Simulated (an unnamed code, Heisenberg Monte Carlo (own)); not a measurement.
# MnH2O2 (Pyrochroite): checking a spin model with pencil and paper

The couplings of MnH2O2 (Pyrochroite) come from one DFT run. What ordering temperature do they give in mean field, and can the program's values be reproduced by hand?

Calculated with the unnamed code; PBEsol with U = 4 eV on Mn d; plane-wave spin-polarised DFT, collinear, default PAW files, exchange couplings from one run's states.

In doubt: couplings from runs with rigid moments are approximate, which bears on exchange couplings and what follows from them.

## 1. Starting point

The structure is trigonal, space group P-3m1 (No. 164). Conventional cell: a = 3.250 Å, b = 3.250 Å, c = 4.480 Å, α = 90.00°, β = 90.00°, γ = 120.00°. Mn has 6 O at 2.13 Å nearest. Nearest to H lie 1 O at 0.99 Å. Nearest to O lie 1 H at 0.99 Å and 3 Mn at 2.13 Å. Farther neighbours and most contacts between anions are not listed.

## 2. What the run gave

input.yaml reads:

```yaml
crystal:
  lattice:
    - [3.25, 0.0, 0.0]
    - [-3.25, 5.6291651246, 0.0]
    - [0.0, 0.0, 4.48]
  atoms:
    - { symbol: Mn, position: [0.0, 0.0, 0.0], spin: 4.2 }
    - { symbol: Mn, position: [0.0, 0.5, 0.0], spin: -4.2 }
    - { symbol: H, position: [0.3333333333, 0.3333333334, 0.446] }
    - { symbol: H, position: [0.3333333333, 0.8333333333, 0.446] }
    - { symbol: H, position: [0.6666666667, 0.1666666666, 0.554] }
    - { symbol: H, position: [0.6666666667, 0.6666666666, 0.554] }
    - { symbol: O, position: [0.3333333333, 0.3333333334, 0.226] }
    - { symbol: O, position: [0.3333333333, 0.8333333333, 0.226] }
    - { symbol: O, position: [0.6666666667, 0.1666666666, 0.774] }
    - { symbol: O, position: [0.6666666667, 0.6666666666, 0.774] }
magnetization:
  spin_polarized: true
kpoints:
  mp_grid: { grid: [8, 4, 6] }
  band_path:
    path:
      - [0.0, 0.0, 0.0]
      - [0.5, -0.5, 0.0]
      - [0.5, -1.0, 0.0]
      - [0.0, -0.5, 0.0]
      - [0.0, 0.0, 0.0]
      - [0.0, -0.5, 0.5]
      - [0.5, -1.0, 0.5]
    npoints: 11
hamiltonian:
  xc: pbesol
  hubbard:
    sites: [{ species: Mn, l: d, u_eff: 4.0, starting_ns: occupation_matrices }]
    projectors: ortho-atomic
scf:
  occupations: { method: fermi_dirac, width: 0.02 }
  lower_state_search: "off"
output:
  write_bands: true
  eigenstates:
    nscf_kmesh: { grid: [10, 5, 6] }
    top_band: c58
    exchange_couplings: { magnetic: [{ species: Mn }] }
checkpoint:
  read: ground.run
```

The run is started by

```bash
$ dft run input.yaml --threads 8 --pin off --max-ram 15360MiB --backend cpu --events-out ev --progress --plain --runs-dir out
```

Numbers of over 12 decimals in the logs are rounded to 6 here.

The log of the run:

```text
[...]
k-point 1 ↑: bands = [... 25 lower, 5.0942, 5.1225, 7.1350, 7.5899, 9.7743, 11.8316, 12.3763, 12.7227, ... 11 higher]
  k-point 2 ↑: bands = [... 25 lower, 4.9804, 5.0663, 7.2205, 7.5675, 10.7046, 11.9309, 12.3066, 12.7040, ... 11 higher]
  k-point 65 ↓: bands = [... 25 lower, 4.7387, 5.0960, 6.8174, 7.2869, 12.3443, 12.3955, 12.8776, 12.9049, ... 11 higher]
Occupation matrices written to <dir>
[key lines of the parts left out:]
SCF converged after 13 iterations
Magnetization: 0.0000 μB (29.0000 up, 29.0000 down)
Free energy (F): -10042.741997 eV
Fermi energy:    8.523950 eV
```

The job ended after 3.1 min (8 threads of Arm Neoverse V2, shared host; peak memory 1.9 GiB; 25 min of CPU time).

This run about the antiferromagnetic state, at constrained moments, gave the couplings below. The convention is E = −Σ J_ij e_i·e_j over ordered pairs of unit vectors, so every pair counts twice and J > 0 favours parallel moments. The Mn atoms that carry the moments see the same couplings, so one of them stands for all; s is +1 for neighbours whose moment is parallel in this state and −1 for opposed ones.

```csv
distance (Å),neighbours z,s,J (meV)
3.25,2,+1,-0.366
3.25,4,-1,-1.7
4.48,2,+1,0.00932
5.53,4,+1,-0.0124
5.53,8,-1,-0.0234
5.63,2,+1,-0.00179
5.63,4,-1,0.00349
6.50,6,+1,-0.136
7.19,2,+1,-0.104
7.19,2,+1,-0.00559
7.19,4,-1,-0.00503
7.19,4,-1,-0.0968
```

Shells beyond 7.19 Å are left out: from this cut on the running sum stays, over the next shells, within 2.5 % of the sum out to 11.3 Å, so closeness to the program's value is partly built in; the exercise shows the formula.

## 3. Mean-field temperature

Replace the neighbours of one spin by their thermal mean, ⟨e_j⟩ = s_j m ẑ. Since each pair enters the energy twice, the spin feels E = −h e_z with h = 2 J₀ m and J₀ = Σ z s J. A classical unit vector in this field has m = L(h/k_BT), and the Langevin function starts as L(x) ≈ x/3. A solution with m ≠ 0 first appears where 2 J₀/(3 k_BT) = 1.

| distance (Å) | z × s × J | term (meV) | running J₀ (meV) | 2 J₀/3k_B (K) |
| --- | --- | --- | --- | --- |
| 3.25 | 2 × (+1) × (-0.366) | -0.732 | -0.732 | -5.66 |
| 3.25 | 4 × (-1) × (-1.7) | 6.8 | 6.07 | 46.9 |
| 4.48 | 2 × (+1) × (0.00932) | 0.0186 | 6.09 | 47.1 |
| 5.53 | 4 × (+1) × (-0.0124) | -0.0496 | 6.04 | 46.7 |
| 5.53 | 8 × (-1) × (-0.0234) | 0.187 | 6.22 | 48.2 |
| 5.63 | 2 × (+1) × (-0.00179) | -0.00358 | 6.22 | 48.1 |
| 5.63 | 4 × (-1) × (0.00349) | -0.0140 | 6.21 | 48.0 |
| 6.50 | 6 × (+1) × (-0.136) | -0.816 | 5.39 | 41.7 |
| 7.19 | 2 × (+1) × (-0.104) | -0.208 | 5.18 | 40.1 |
| 7.19 | 2 × (+1) × (-0.00559) | -0.0112 | 5.17 | 40.0 |
| 7.19 | 4 × (-1) × (-0.00503) | 0.0201 | 5.19 | 40.2 |
| 7.19 | 4 × (-1) × (-0.0968) | 0.387 | 5.58 | 43.2 |

With k_B = 0.08617 meV/K: T = 2 × 5.579 / (3 × 0.08617) = 43.2 K. The program, summing all shells, gives 43.1 K.

## 4. Energies of other orders

The energy of a collinear order is −Σ z s J a spin, with the signs s of that order. Summed by program over every pair out to 11.3 Å, against the free energies of self-consistent runs at a smearing of 0.02 eV (meV a magnetic atom, above «antiferro q=(0,1/2,0) +−»; q in fractions of the reciprocal vectors of the smallest cell):

| typed order | from the couplings | self-consistent | largest moment (μB) |
| --- | --- | --- | --- |
| antiferro q=(0,1/2,1/2) +− | 0.670 | 0.351 | 4.18 |
| antiferro q=(0,0,1/2) +− | 13.1 | 6.32 | 4.18 |
| ferro + | 14.8 | 8.18 | 4.19 |

## 5. What came out

```yaml
j0_from_the_table: 5.58 meV
mean_field_temperature_by_hand: 43.2 K
mean_field_temperature_of_the_program: 43.1 K
```

**Reading.** The table gives J₀ = 5.58 meV and a mean-field temperature of 43.2 K, 0.10 % from the program's value. Summed by distance, the neighbours at 3.25 Å support the order most, with 6.07 meV. The negative terms, 7 of 12, work against the order and lower J₀ by 1.83 meV together. The couplings miss the energies of the other orders by up to 107 %; leaving out the last 1 Å of pairs moves the sums by under 0.01 meV. Fluctuations lower the estimate: 19.5 K by Monte Carlo (own code), smoothed heat-capacity peak and 21.1 K by its susceptibility peak, against 43.1 K in mean field.

To bear in mind: In sibling runs with other settings (the kind of rotation, the Hubbard U and the functional; 2 of 6 at rigid moments) this order has 37.8 K in mean field; it is not, or not firmly, in 5 (rigid moments, U = 0, LDA with U = 4 eV on Mn d and U = 2.4 eV on Mn d, among others). This exercise is set only for crystals whose listed pairs give the program's mean-field value within 4 %, so that agreement is no test of the method. Temperatures are for classical spins of fixed length. The cell is a database entry; whether it is the phase that this substance takes at low temperature was not checked, so the results belong to this structure alone. The program's own search for lower states was off in the run that this rests on.

[Logs and program files are shortened in this print: banners, set-up blocks, solver, clock and traceback lines can be left out without a mark of their own.]

[Logs are printed without paths, hosts, clocks, repeated set-up lines and the standing remarks that a program may print on its own settings, such as how far it seeks lower states.]

[Hosts, paths, dates, database ids (printed as entryN), source tags and the programs' standing remarks are cut or masked in the printed files.]

[Where a cell is said to come from a database of computed structures, the database is the Materials Project.]
